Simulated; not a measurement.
## Ru (P6_3/mmc, 2 atoms in the cell): energy less the reference against strain, fitted and tested on a withheld row

System: Ru (P6_3/mmc, 2 atoms in the cell), 2 Ru in the cell. From the study “Ru (P6_3/mmc, 2 atoms in the cell): modes against uniaxial strain along c”.

Method: DFT LDA, scalar-relativistic, plane waves, PAW; PAW set soft_1. Settings shared by all rows: cutoff 420 eV. The PAW files were made for PBE; the program adapts parts of them to the functional of the run, but their partial waves stay those of PBE, an approximation that was not tested in this session. Only the zone centre was solved, so an instability at another wavevector cannot show here.

Stress is positive in compression; energies are extrapolated to zero smearing, and E0 is that at rest; the edges not held and the atoms are relaxed in each cell; all runs use 18×18×12 k points and Methfessel-Paxton smearing of 0.2 eV.

The table, with one value held back:

```csv
strain (%),energy less the reference (meV/atom)
-4,44.24
-3,24.63
-2,10.82
-1,2.65
0,0.00
1,2.56
2,9.99
3,21.97
4,?
```

**Question.** What energy less the reference should the row at strain = 4 % hold? Fit a suitable law to the other rows.

**Law.** Counted from rest, the energy starts with the square of the strain, and a cubic term holds the first anharmonic part. In symbols, E = c2 x² + c3 x³, x in %, with energy less the reference in meV/atom.

**Fit.** Least squares on 7 rows gives c2 = 2.5847 and c3 = -0.046306.

```csv
strain (%),computed,fit,computed − fit
-4,44.24,44.319,-0.079
-3,24.63,24.513,0.117
-2,10.82,10.709,0.111
-1,2.65,2.631,0.019
1,2.56,2.538,0.022
2,9.99,9.968,0.022
3,21.97,22.012,-0.042
```

The cubic term is negative, so stretching costs less than compression of the same size.

**Prediction.** At strain = 4 % the law predicts 38.392 meV/atom. The computed value is 38.25 meV/atom, 0.142 below the prediction. The row lies beyond the fitted rows, so this is an extrapolation. The miss is 2 times the rms residual of the fit, 0.071.

Wall times in the study that this comes from, which may hold more runs than are used here (LDA, Ru, 2 atoms, cutoff 420 eV), all on 4 threads of Arm Neoverse V2, shared host:

| run | k-mesh | runs | wall time |
| --- | --- | --- | --- |
| cell relaxation | 9×9×6 | 1 | 1.7 s |
| cell relaxation | 18×18×10 | 1 | 5.2 s |
| cell relaxation | 18×18×12 | 9 | 5 to 21 s each |
| DFPT phonons | 18×18×12 | 9 | 20 s each |

[Logs are printed without paths, hosts, clocks, repeated set-up lines and the standing remarks that a program may print on its own settings, such as how far it seeks lower states.]

[Hosts, paths, dates, database ids (printed as entryN), source tags and the programs' standing remarks are cut or masked in the printed files.]
